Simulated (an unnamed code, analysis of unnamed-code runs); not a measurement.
# LiF (Fm-3m): V_Li, q = 0

Aim: the structure, spin and electronic states of V_Li in LiF (Fm-3m) with charge 0. The model is a cell of 64 host atoms with 1 Li taken out.

Method: plane-wave PAW DFT, r2SCAN; relaxation and single points of a defect supercell, in the unnamed code.

## (1) The structure

The cell holds 63 atoms: 31 Li and 32 F. Cell: a = 7.979 Å, b = 7.979 Å, c = 7.979 Å, α = 90.0°, β = 90.0°, γ = 90.0°. It derives from LiF (space group Fm-3m). Nearest the centre at fractional (0.500, 0.500, 0.500): F31 at 1.99 Å, F62 at 1.99 Å, F61 at 1.99 Å, F60 at 1.99 Å, F53 at 1.99 Å, F46 at 1.99 Å, Li19 at 2.82 Å, Li12 at 2.82 Å.

Known beforehand: the electronic dielectric constant, 2.09, and the static one, 9.00, computed on the host (DFPT, PBEsol, on the r2SCAN cell), and a cell off the functional's own equilibrium shifts the ionic part.

The cell's shortest repeat is 8.0 Å.

The run is spin-polarised, with the moment locked to 1 μB.

## (2) Relaxing the atoms, r2SCAN

Each atom starts 0.05 Å or so off its site in a random direction: a symmetric start keeps its symmetry, and would miss off-centre moves and Jahn–Teller distortions. Forces are taken at the zone centre alone. The electron count is odd, so at least one spin is unpaired; this run locks the moment at 1 μB.

The input, q0_M1.relax_smeared/input.yaml:

```yaml
crystal:
  lattice:
    - [7.97926893, 0.0, 0.0]
    - [0.0, 7.97926893, 0.0]
    - [0.0, 0.0, 7.97926893]
  atoms:
    - { symbol: Li, position: [0.0, 0.0, 0.0] }
    - { symbol: Li, position: [0.0, 0.25, 0.25] }
    - { symbol: Li, position: [0.25, 0.0, 0.25] }
    - { symbol: Li, position: [0.25, 0.25, 0.0] }
    - { symbol: F, position: [0.0, 0.0, 0.25] }
    - { symbol: F, position: [0.0, 0.25, 0.0] }
    - { symbol: F, position: [0.25, 0.0, 0.0] }
    - { symbol: F, position: [0.25, 0.25, 0.25] }
    - { symbol: Li, position: [0.0, 0.0, 0.5] }
    - { symbol: Li, position: [0.0, 0.25, 0.75] }
    - { symbol: Li, position: [0.25, 0.0, 0.75] }
    - { symbol: Li, position: [0.25, 0.25, 0.5] }
    - { symbol: F, position: [0.0, 0.0, 0.75] }
    - { symbol: F, position: [0.0, 0.25, 0.5] }
    - { symbol: F, position: [0.25, 0.0, 0.5] }
    - { symbol: F, position: [0.25, 0.25, 0.75] }
    - { symbol: Li, position: [0.0, 0.5, 0.0] }
    - { symbol: Li, position: [0.0, 0.75, 0.25] }
    - { symbol: Li, position: [0.25, 0.5, 0.25] }
    - { symbol: Li, position: [0.25, 0.75, 0.0] }
    - { symbol: F, position: [0.0, 0.5, 0.25] }
    - { symbol: F, position: [0.0, 0.75, 0.0] }
    - { symbol: F, position: [0.25, 0.5, 0.0] }
    - { symbol: F, position: [0.25, 0.75, 0.25] }
    - { symbol: Li, position: [0.0, 0.5, 0.5] }
    - { symbol: Li, position: [0.0, 0.75, 0.75] }
    - { symbol: Li, position: [0.25, 0.5, 0.75] }
    - { symbol: Li, position: [0.25, 0.75, 0.5] }
    - { symbol: F, position: [0.0, 0.5, 0.75] }
    - { symbol: F, position: [0.0, 0.75, 0.5] }
    - { symbol: F, position: [0.25, 0.5, 0.5] }
    - { symbol: F, position: [0.25, 0.75, 0.75] }
    - { symbol: Li, position: [0.5, 0.0, 0.0] }
    - { symbol: Li, position: [0.5, 0.25, 0.25] }
    - { symbol: Li, position: [0.75, 0.0, 0.25] }
    - { symbol: Li, position: [0.75, 0.25, 0.0] }
    - { symbol: F, position: [0.5, 0.0, 0.25] }
    - { symbol: F, position: [0.5, 0.25, 0.0] }
    - { symbol: F, position: [0.75, 0.0, 0.0] }
    - { symbol: F, position: [0.75, 0.25, 0.25] }
    - { symbol: Li, position: [0.5, 0.0, 0.5] }
    - { symbol: Li, position: [0.5, 0.25, 0.75] }
    - { symbol: Li, position: [0.75, 0.0, 0.75] }
    - { symbol: Li, position: [0.75, 0.25, 0.5] }
    - { symbol: F, position: [0.5, 0.0, 0.75] }
    - { symbol: F, position: [0.5, 0.25, 0.5] }
    - { symbol: F, position: [0.75, 0.0, 0.5] }
    - { symbol: F, position: [0.75, 0.25, 0.75] }
    - { symbol: Li, position: [0.5, 0.5, 0.0] }
    - { symbol: Li, position: [0.5, 0.75, 0.25] }
    - { symbol: Li, position: [0.75, 0.5, 0.25] }
    - { symbol: Li, position: [0.75, 0.75, 0.0] }
    - { symbol: F, position: [0.5, 0.5, 0.25] }
    - { symbol: F, position: [0.5, 0.75, 0.0] }
    - { symbol: F, position: [0.75, 0.5, 0.0] }
    - { symbol: F, position: [0.75, 0.75, 0.25] }
    - { symbol: Li, position: [0.5, 0.75, 0.75] }
    - { symbol: Li, position: [0.75, 0.5, 0.75] }
    - { symbol: Li, position: [0.75, 0.75, 0.5] }
    - { symbol: F, position: [0.5, 0.5, 0.75] }
    - { symbol: F, position: [0.5, 0.75, 0.5] }
    - { symbol: F, position: [0.75, 0.5, 0.5] }
    - { symbol: F, position: [0.75, 0.75, 0.75] }
  host:
    repeats: [2, 2, 2]
    atoms:
      - { symbol: Li, position: [0.0, 0.0, 0.0] }
      - { symbol: Li, position: [0.0, 0.5, 0.5] }
      # ... 6 more atoms of the perfect host
basis:
  ecutwfc: 500
  xc_grid: 2
hamiltonian:
  xc: r2scan
kpoints:
  mp_grid: { grid: [1, 1, 1] }
magnetization:
  spin_polarized: true
  initial_magnetization: 1
  spin_locking: { lock_magnetization: hard }
scf:
  occupations: { method: fermi_dirac, width: 0.01 }
  max_iter: 60
output:
  forces: true
  charged_corrections:
    epsilon: 2.09
    static_epsilon: 9.0
    defect_position: [0.5, 0.5, 0.5]
relax:
  f_tol: 0.01
  max_steps: 80
  random_displacement: { amplitude: 0.05, seed: 6266 }
checkpoint:
  write: "../q0_M1.relax_smeared.run"
  compress: false
  write_wavefunctions: true
  write_every: 100000
```

Run with:

```
dft run input.yaml --threads 4 --pin off --max-ram 14131MiB --backend cpu --events-out ev --progress --plain --runs-dir out
```

Numbers of over 12 decimals in the logs are rounded to 6 here.

The log of the run:

```text
[... repeated set-up lines and file paths are left out, and long positions are rounded to six places ...]
Warning: This run holds its total moment fixed (magnetization.spin_locking.lock_magnetization: hard) and mixes its density by anderson or broyden (scf.mixing.algorithm, typed or taken by auto). [...]
Engine: dft, aarch64-unknown-linux-gnu
Pseudopotentials: kind: paw
Pseudopotential: Li, paw, valence charge 3, recommended cutoff 500 eV (meta_gga), Li.paw
Pseudopotential: F, paw, valence charge 7, recommended cutoff 500 eV (meta_gga), F.paw
Functional definition: r2SCAN
  parameter k0 = 0.174
  parameter k1 = 0.065
  parameter a1 = 4.9479
  exchange = r2scan_x(k0 = k0, k1 = k1, a1 = a1)
  correlation = r2scan_c
Crystal: 63 atoms, lattice volume = 508.030 Å³
Basis set: ecut = 500 eV, 12965 PW (Γ), exchange–correlation on 120×120×120 points (8 copies of the dense FFT grid, shifted against one another)
Bands: 222, of which v1, the nominal top of the filled ones, is band 159 counted from 1 (158 counted from 0)
Symmetry: 1 space group operations
k-points: 1
Non-local potential: Li, projectors of the file, l = 0: 3, l = 1: 2, l = 2: 1
Non-local potential: F, projectors of the file, l = 0: 2, l = 1: 2, l = 2: 1
PAW form: soft (Blöchl's): semilocal exchange-correlation on the pseudo side does not see the compensation charge
PAW frozen core: F, regenerated for the run's functional (the file was generated under x = pbe(κ = 0.804, μ = 0.219515), c = pbe(β = 0.066725))
PAW one-centre angular grid: Li, 302 points (default); XC on 327 of its mesh's 2665 points in the sphere
PAW one-centre angular grid: F, 302 points (default); XC on 160 Gauss nodes
Initial density: superposition of atomic densities (chi_scale 0.1, normalization cell, long waves kept (reshape's long-wave potential 0.30 eV rms))
Starting moments: Σ|m| = 1 μB on 63 of 63 sites
Initial wavefunctions: pseudopotential atomic-orbital guess
Functional: x = r2scan, c = r2scan; τ floored in thin density (d = 2e-4 eV/Å³)
SCF iter   1: F=—  HF=-32366.385980 eV  |F-HF|=—  |Δ(HF+E_count)|=         —  Δρ=4.16e-2 (↑2.74e-2 ↓4.16e-2)  dr2=1.40e1  dr2_τ=2.80e-1  dr2_m=9.49e-1  M=1.000 μB ∫|m|=1.052 μB  β_m=1.20  ethr=3.10e-3  ⟨swp⟩=6.0  Hψ=1879  notcnv=0  defer=52
preconditioner: auto → Resta (q_TF=auto, 2.522 Å⁻¹)  ε∞=2.5  [insulator: Δε(μ)=0.168 eV  Ē_g=21.256 eV  σ=0.010 eV  W_gap=1.00  n_scr=146 (ndim 8)  ℏωp=26.3 eV  f_vac=0.000  D(μ)=0.05/eV (n_scr^D=0)  ε∞_Penn≈2.5]
spin=Collinear: Resta preconditioning applied to the charge; magnetization (m = ρ↑ − ρ↓) channel mixes plain (no charge-response kernel on spin).
SCF iter   2: F=—  HF=-32371.032035 eV  |F-HF|=—  |Δ(HF+E_count)|=    4.65e0  Δρ=3.17e-2 (↑2.31e-2 ↓3.17e-2)  dr2=7.23e0  dr2_τ=1.60e-1  dr2_m=1.06e0  M=1.000 μB ∫|m|=1.132 μB  β_m=1.20  ethr=3.10e-3  ⟨swp⟩=2.0  Hψ=752  notcnv=0  defer=116  κ⁻¹=1.0e0(r=1)
SCF iter   3: F=—  HF=-32372.358648 eV  |F-HF|=—  |Δ(HF+E_count)|=    1.33e0  Δρ=2.09e-2 (↑1.73e-2 ↓2.09e-2)  dr2=4.54e0  dr2_τ=6.86e-2  dr2_m=1.65e-1  M=1.000 μB ∫|m|=1.105 μB  β_m=1.20  ethr=2.28e-3  ⟨swp⟩=2.0  Hψ=634  notcnv=0  defer=116  κ⁻¹=1.4e-1(r=2)
SCF iter   4: F=—  HF=-32372.998695 eV  |F-HF|=—  |Δ(HF+E_count)|=   6.40e-1  Δρ=2.86e-2 (↑1.24e-2 ↓2.86e-2)  dr2=4.58e0  dr2_τ=1.06e-1  dr2_m=9.56e-1  M=1.000 μB ∫|m|=1.134 μB  β_m=1.20  ethr=1.43e-3  ⟨swp⟩=2.0  Hψ=544  notcnv=0  defer=116  κ⁻¹=8.3e-2(r=3)
SCF iter   5: F=—  HF=-32373.246660 eV  |F-HF|=—  |Δ(HF+E_count)|=   2.48e-1  Δρ=1.38e-2 (↑3.97e-3 ↓1.38e-2)  dr2=1.09e0  dr2_τ=2.13e-2  dr2_m=2.09e-1  M=1.000 μB ∫|m|=1.130 μB  β_m=1.20  ethr=1.43e-3  ⟨swp⟩=2.0  Hψ=431  notcnv=0  defer=116  κ⁻¹=3.5e-2(r=4)
SCF iter   6: F=—  HF=-32373.230614 eV  |F-HF|=—  |Δ(HF+E_count)|=   1.60e-2  Δρ=1.38e-2 (↑3.40e-3 ↓1.38e-2)  dr2=9.83e-1  dr2_τ=2.12e-2  dr2_m=2.25e-1  M=1.000 μB ∫|m|=1.117 μB  β_m=1.20  ethr=3.44e-4  ⟨swp⟩=2.0  Hψ=447  notcnv=0  defer=116  κ⁻¹=8.3e-3(r=5)
SCF iter   7: F=—  HF=-32373.315404 eV  |F-HF|=—  |Δ(HF+E_count)|=   8.48e-2  Δρ=1.79e-2 (↑1.73e-3 ↓1.79e-2)  dr2=1.53e0  dr2_τ=3.26e-2  dr2_m=3.78e-1  M=1.000 μB ∫|m|=1.149 μB  β_m=1.20  ethr=3.10e-4  ⟨swp⟩=2.0  Hψ=466  notcnv=0  defer=116  κ⁻¹=6.0e-3(r=6)
SCF iter   8: F=—  HF=-32373.256256 eV  |F-HF|=—  |Δ(HF+E_count)|=   5.91e-2  Δρ=1.09e-2 (↑1.40e-3 ↓1.09e-2)  dr2=6.08e-1  dr2_τ=1.13e-2  dr2_m=1.35e-1  M=1.000 μB ∫|m|=1.123 μB  β_m=1.20  ethr=3.10e-4  ⟨swp⟩=1.0  Hψ=420  notcnv=0  defer=116  κ⁻¹=1.3e-3(r=7)
SCF iter   9: F=—  HF=-32373.248608 eV  |F-HF|=—  |Δ(HF+E_count)|=   7.65e-3  Δρ=6.64e-3 (↑1.29e-3 ↓6.64e-3)  dr2=2.15e-1  dr2_τ=4.42e-3  dr2_m=5.27e-2  M=1.000 μB ∫|m|=1.112 μB  β_m=1.20  ethr=1.92e-4  ⟨swp⟩=1.0  Hψ=328  notcnv=0  defer=116  κ⁻¹=8.4e-4(r=8)
SCF iter  10: F=—  HF=-32373.254558 eV  |F-HF|=—  |Δ(HF+E_count)|=   5.95e-3  Δρ=5.68e-3 (↑9.01e-4 ↓5.68e-3)  dr2=1.66e-1  dr2_τ=3.08e-3  dr2_m=3.62e-2  M=1.000 μB ∫|m|=1.109 μB  β_m=1.20  ethr=6.78e-5  ⟨swp⟩=1.5  Hψ=333  notcnv=0  defer=116  κ⁻¹=4.4e-4(r=8)
SCF iter  11: F=—  HF=-32373.255559 eV  |F-HF|=—  |Δ(HF+E_count)|=   1.00e-3  Δρ=5.45e-3 (↑8.25e-4 ↓5.45e-3)  dr2=1.46e-1  dr2_τ=2.85e-3  dr2_m=3.50e-2  M=1.000 μB ∫|m|=1.108 μB  β_m=1.20  ethr=5.25e-5  ⟨swp⟩=1.0  Hψ=420  notcnv=0  defer=116  κ⁻¹=3.5e-4(r=8)
SCF iter  12: F=—  HF=-32373.257710 eV  |F-HF|=—  |Δ(HF+E_count)|=   2.15e-3  Δρ=2.56e-3 (↑4.91e-4 ↓2.56e-3)  dr2=3.28e-2  dr2_τ=6.58e-4  dr2_m=7.26e-3  M=1.000 μB ∫|m|=1.104 μB  β_m=1.20  ethr=4.60e-5  ⟨swp⟩=1.0  Hψ=328  notcnv=0  defer=116  κ⁻¹=8.8e-5(r=8)
SCF iter  13: F=—  HF=-32373.258069 eV  |F-HF|=—  |Δ(HF+E_count)|=   3.59e-4  Δρ=7.17e-4 (↑3.43e-4 ↓7.17e-4)  dr2=2.66e-3  dr2_τ=7.58e-5  dr2_m=5.04e-4  M=1.000 μB ∫|m|=1.103 μB  β_m=1.20  ethr=1.03e-5  ⟨swp⟩=1.5  Hψ=333  notcnv=0  defer=116  κ⁻¹=1.0e-4(r=8)
SCF iter  14: F=—  HF=-32373.259119 eV  |F-HF|=—  |Δ(HF+E_count)|=   1.05e-3  Δρ=1.95e-3 (↑1.12e-4 ↓1.95e-3)  dr2=1.89e-2  dr2_τ=3.59e-4  dr2_m=4.44e-3  M=1.000 μB ∫|m|=1.104 μB  β_m=1.20  ethr=8.40e-7  ⟨swp⟩=2.0  Hψ=431  notcnv=0  defer=116  κ⁻¹=1.0e-4(r=8)
SCF iter  15: F=—  HF=-32373.258926 eV  |F-HF|=—  |Δ(HF+E_count)|=   1.93e-4  Δρ=4.47e-4 (↑5.77e-5 ↓4.47e-4)  dr2=1.03e-3  dr2_τ=1.87e-5  dr2_m=2.26e-4  M=1.000 μB ∫|m|=1.103 μB  β_m=1.20  ethr=8.40e-7  ⟨swp⟩=1.0  Hψ=328  notcnv=0  defer=116  κ⁻¹=1.8e-5(r=8)
SCF iter  16: F=—  HF=-32373.258770 eV  |F-HF|=—  |Δ(HF+E_count)|=   1.56e-4  Δρ=2.64e-4 (↑5.08e-5 ↓2.64e-4)  dr2=3.55e-4  dr2_τ=7.01e-6  dr2_m=7.96e-5  M=1.000 μB ∫|m|=1.103 μB  β_m=1.20  ethr=3.24e-7  ⟨swp⟩=1.0  Hψ=386  notcnv=0  defer=116  κ⁻¹=1.7e-5(r=8)
[...]
SCF iter   8: F=—  HF=-32373.922731 eV  |F-HF|=—  |Δ(HF+E_count)|=   2.90e-5  Δρ=4.62e-4 (↑6.92e-5 ↓4.62e-4)  dr2=1.04e-3  dr2_τ=1.56e-5  dr2_m=2.37e-4  M=1.000 μB ∫|m|=1.085 μB  β_m=1.20  ethr=3.64e-7  ⟨swp⟩=1.5  Hψ=330  notcnv=0  defer=116  κ⁻¹=2.2e-4(r=7)
SCF iter   9: F=—  HF=-32373.922748 eV  |F-HF|=—  |Δ(HF+E_count)|=   1.64e-5  Δρ=3.90e-4 (↑5.46e-5 ↓3.90e-4)  dr2=7.48e-4  dr2_τ=1.10e-5  dr2_m=1.62e-4  M=1.000 μB ∫|m|=1.085 μB  β_m=1.20  ethr=3.29e-7  ⟨swp⟩=1.0  Hψ=328  notcnv=0  defer=116  κ⁻¹=2.3e-5(r=8)
SCF iter  10: F=—  HF=-32373.922714 eV  |F-HF|=—  |Δ(HF+E_count)|=   3.36e-5  Δρ=1.02e-4 (↑4.54e-5 ↓1.02e-4)  dr2=5.83e-5  dr2_τ=1.38e-6  dr2_m=1.28e-5  M=1.000 μB ∫|m|=1.085 μB  β_m=1.20  ethr=2.36e-7  ⟨swp⟩=1.0  Hψ=328  notcnv=0  defer=116  κ⁻¹=4.2e-5(r=8)
SCF iter  11: F=—  HF=-32373.922584 eV  |F-HF|=—  |Δ(HF+E_count)|=   1.30e-4  Δρ=8.14e-5 (↑1.93e-5 ↓8.14e-5)  dr2=3.70e-5  dr2_τ=5.84e-7  dr2_m=7.01e-6  M=1.000 μB ∫|m|=1.085 μB  β_m=1.20  ethr=1.84e-8  ⟨swp⟩=1.0  Hψ=386  notcnv=0  defer=116  κ⁻¹=3.9e-5(r=8)
SCF iter  12: F=—  HF=-32373.922584 eV  |F-HF|=—  |Δ(HF+E_count)|=   3.35e-7  Δρ=4.76e-5 (↑8.30e-6 ↓4.76e-5)  dr2=1.20e-5  dr2_τ=2.50e-7  dr2_m=2.67e-6  M=1.000 μB ∫|m|=1.085 μB  β_m=1.20  ethr=1.17e-8  ⟨swp⟩=1.5  Hψ=329  notcnv=0  defer=116  κ⁻¹=1.0e-4(r=8)
SCF iter  13: F=—  HF=-32373.922584 eV  |F-HF|=—  |Δ(HF+E_count)|=   6.17e-8  Δρ=2.42e-5 (↑4.20e-6 ↓2.42e-5)  dr2=2.89e-6  dr2_τ=5.55e-8  dr2_m=6.69e-7  M=1.000 μB ∫|m|=1.085 μB  β_m=1.20  ethr=3.79e-9  ⟨swp⟩=1.0  Hψ=328  notcnv=0  defer=116  κ⁻¹=3.1e-5(r=8)
SCF iter  14: F=—  HF=-32373.922584 eV  |F-HF|=—  |Δ(HF+E_count)|=   1.80e-9  Δρ=7.36e-6 (↑3.91e-6 ↓7.36e-6)  dr2=2.75e-7  dr2_τ=9.18e-9  dr2_m=4.92e-8  M=1.000 μB ∫|m|=1.085 μB  β_m=1.20  ethr=9.10e-10  ⟨swp⟩=1.5  Hψ=329  notcnv=0  defer=116  κ⁻¹=1.6e-5(r=8)
SCF iter  15: F=—  HF=-32373.922585 eV  |F-HF|=—  |Δ(HF+E_count)|=   4.81e-8  Δρ=6.51e-6 (↑3.29e-6 ↓6.51e-6)  dr2=1.83e-7  dr2_τ=5.53e-9  dr2_m=3.80e-8  M=1.000 μB ∫|m|=1.085 μB  β_m=1.20  ethr=3.15e-11  ⟨swp⟩=3.0  Hψ=929  notcnv=0  κ⁻¹=1.7e-5(r=8)
SCF iter  16: F=-32373.922585 eV  HF=-32373.922585 eV  |F-HF|=3.59e-8  |Δ(HF+E_count)|=   3.37e-8  Δρ=4.23e-6 (↑2.84e-6 ↓4.23e-6)  dr2=7.84e-8  dr2_τ=2.24e-9  dr2_m=5.93e-9  M=1.000 μB ∫|m|=1.085 μB  ethr=3.15e-11  ⟨swp⟩=2.0  Hψ=897  notcnv=0
SCF 5 converged in 16 iterations: F = -32373.922585 eV  dr2 = 7.84e-8
relax step   5: F+E_penalty+E_count = -32373.92258462 eV  Δ(F+E_penalty+E_count) = -1.351e-3 eV  max|allowed force component| = 9.646e-3 eV/Å  Δτ_max = 0.0159 Å  (16 SCF iters, accepted)
NSCF: frozen V_eff on 1 k-points
the band table was solved once a step of the walk had ended and its energy, with any forces and stress, was formed, with the checks that follow a solve (1944 applications of the Hamiltonian). They found nothing against the state; [...]
iter 1 solved again at ethr=2.61e-11 eV; its pass at ethr=3.10e-3 eV (dr2=8.27e-8 eV) is discarded
SCF iter   1: F=—  HF=-32373.922585 eV  |F-HF|=—  |Δ(HF+E_count)|=         —  Δρ=4.23e-6 (↑2.84e-6 ↓4.23e-6)  dr2=7.84e-8  dr2_τ=2.24e-9  dr2_m=5.94e-9  M=1.000 μB ∫|m|=1.085 μB  β_m=1.20  ethr=2.61e-11  ⟨swp⟩=1.0  Hψ=1238  notcnv=0
SCF iter   2: F=-32373.922585 eV  HF=-32373.922585 eV  |F-HF|=1.59e-8  |Δ(HF+E_count)|=   1.92e-8  Δρ=3.79e-6 (↑2.47e-6 ↓3.79e-6)  dr2=6.11e-8  dr2_τ=2.00e-9  dr2_m=1.06e-8  M=1.000 μB ∫|m|=1.085 μB  ethr=2.47e-11  ⟨swp⟩=2.5  Hψ=771  notcnv=0
SCF 6 converged in 2 iterations: F = -32373.922585 eV  dr2 = 6.11e-8
NSCF: frozen V_eff on 1 k-points
the band table was solved once a step of the walk had ended and its energy, with any forces and stress, was formed, with the checks that follow a solve (1503 applications of the Hamiltonian). They found nothing against the state; [...]
SCF converged after 2 iterations
Stability not checked: this state was not tested for a lower state beside it, because the mixer in use, unlike msr1, does not test its closes by its own steps (another_mixer; see scf.mixing.algorithm and scf.lower_state_search)
Magnetization: 1.0000 μB (159.0000 up, 158.0000 down)
Absolute magnetization: 1.0848 μB (∫|ρ↑−ρ↓|, with the PAW one-centre terms)
Spin contamination: 0.0006 ħ² per cell (⟨S²⟩ above its minimum at these occupations)
Per-site moments (μB) at R_I (Å): [(-6.877471079860912e-5, 0.821328), (-0.0001705, 0.820676), (-0.000164341, 0.820682), [... 60 left out ...]
Free energy (F): -32373.922585 eV
Harris-Foulkes:  -32373.922585 eV  (|F-HF|=1.59e-8)
Internal energy: -32373.897580 eV  (E = F + TS)
E sigma→0 (E₀):  -32373.910082 eV
Entropy (-TS):   -0.025004 eV (-0.397 meV/atom)
Fermi energy:    0.487267 (↑ 5.584358, ↓ 0.487267) eV
--- Per-component energies (eV) ---
  E_band       = -4013.455195
  E_kinetic    = 7411.525920
  E_local      = -20431.073803  (includes V_loc(G=0)·N_el)
  E_nonlocal   = 1304.649498
  E_hartree    = 7180.855383
  E_xc         = -2901.993367
  E_vxc        = -4246.025070  (∫ρ·V_xc dr)
  E_paw        = -7179.774385  (= ΣΔE_a)
  E_vpaw       = -2722.877506  (= ΣTr[D̂ρ^β])
  E_aug_tail   = 0.035430  (compensation charges beyond the density's cutoff)
  E_vtau       = 308.600371  (kinetic-family band-sum trace: ∫τ·v_τ [+ j·A + Jᵃ·Aᵃ] dr)
  E_ewald      = -17757.117726
  E_core_change = -1.004529  (= ΣΔE_core)
  E_smearing   = -0.025004  (= −TS)
  E_closure    = -0.000000  (closes the sum)
  Σ components = -32373.922585   (vs F -32373.922585, Δ=0.00e0)
--- Forces (eV/Å), atoms counted from 1 ---
  atom   1  Li     0.00057684     0.00199028     0.00000401
  atom   2  Li    -0.00073381     0.00204351     0.00243284
  [... 9 atoms left out ...]
  atom  12  Li    -0.00593650    -0.00697161     0.00080034
  [... 6 atoms left out ...]
  atom  19  Li    -0.00672673     0.00146419    -0.00495035
  [... 11 atoms left out ...]
  atom  31  F     -0.00909818     0.00049404     0.00065561
  [... 10 atoms left out ...]
  atom  42  Li    -0.00052783    -0.00728421     0.00458035
  [... 1 atom left out ...]
  atom  44  Li     0.00564431    -0.00758026    -0.00030997
  [... 1 atom left out ...]
  atom  46  F      0.00024101    -0.00692146     0.00007759
  [... 6 atoms left out ...]
  atom  53  F      0.00116552    -0.00016633    -0.00947744
  [... 6 atoms left out ...]
  atom  60  F      0.00048211    -0.00053919     0.00796798
  atom  61  F     -0.00023235     0.00804436    -0.00073430
  atom  62  F      0.00803004     0.00034381     0.00063628
  [... 1 atom left out ...]
  max |Σ_I F_I| component: 8.41e-3 eV/Å
--- Band table (eV) ---
  k-point 0 ↑: bands = ["-41.4262", "-41.4004", "-41.4001", "-41.3999", [... 214 left out ...] "19.4513", "19.5162", "19.7075", "19.7076"]
  k-point 0 ↓: bands = ["-41.4266", "-41.4008", "-41.4005", "-41.4004", [... 214 left out ...] "19.4727", "19.5213", "19.7132", "19.7134"]
--- Relaxed structure (5 steps of the walk, 5 accepted, 0 SCFs on fresh bases) ---
  F+E_penalty+E_count = -32373.92258462 eV   max|allowed force component| = 9.646e-3 eV/Å
  atoms:
    - { symbol: Li, position: [-0.000226, -0.000920, -0.000539] }
    - { symbol: Li, position: [-0.000178, 0.249840, 0.250123] }
    [... 9 atoms left out ...]
    - { symbol: Li, position: [0.255793, 0.255223, 0.499455] }
    [... 6 atoms left out ...]
    - { symbol: Li, position: [0.255812, 0.499131, 0.255427] }
    [... 11 atoms left out ...]
    - { symbol: F, position: [0.238307, 0.499210, 0.499475] }
    [... 10 atoms left out ...]
    - { symbol: Li, position: [0.499802, 0.255250, 0.743587] }
    [... 1 atom left out ...]
    - { symbol: Li, position: [0.743843, 0.255265, 0.499473] }
    [... 1 atom left out ...]
    - { symbol: F, position: [0.499826, 0.237737, 0.499507] }
    [... 6 atoms left out ...]
    - { symbol: F, position: [0.499793, 0.499236, 0.238002] }
    [... 6 atoms left out ...]
    - { symbol: F, position: [0.499799, 0.499232, 0.761095] }
    - { symbol: F, position: [0.499829, 0.760702, 0.499516] }
    - { symbol: F, position: [0.761351, 0.499202, 0.499473] }
    [... 1 atom left out ...]
```

Run time: 1.9 min. Hardware: 4 threads of Arm Neoverse V2, shared host; peak memory 1.3 GiB; 7.4 min of CPU time.

(Continued in part 2 of 3.)

[Logs are printed without paths, hosts, clocks, repeated set-up lines and the standing remarks that a program may print on its own settings, such as how far it seeks lower states.]

[Hosts, paths, dates, database ids (printed as entryN), source tags and the programs' standing remarks are cut or masked in the printed files.]

[A defect's name tells the site on which it was built; relaxed atoms can leave that site.]

[For some hosts the program warned that the k-mesh of the response run may be too coarse for force constants and the static dielectric constant; such warnings are not shown here.]
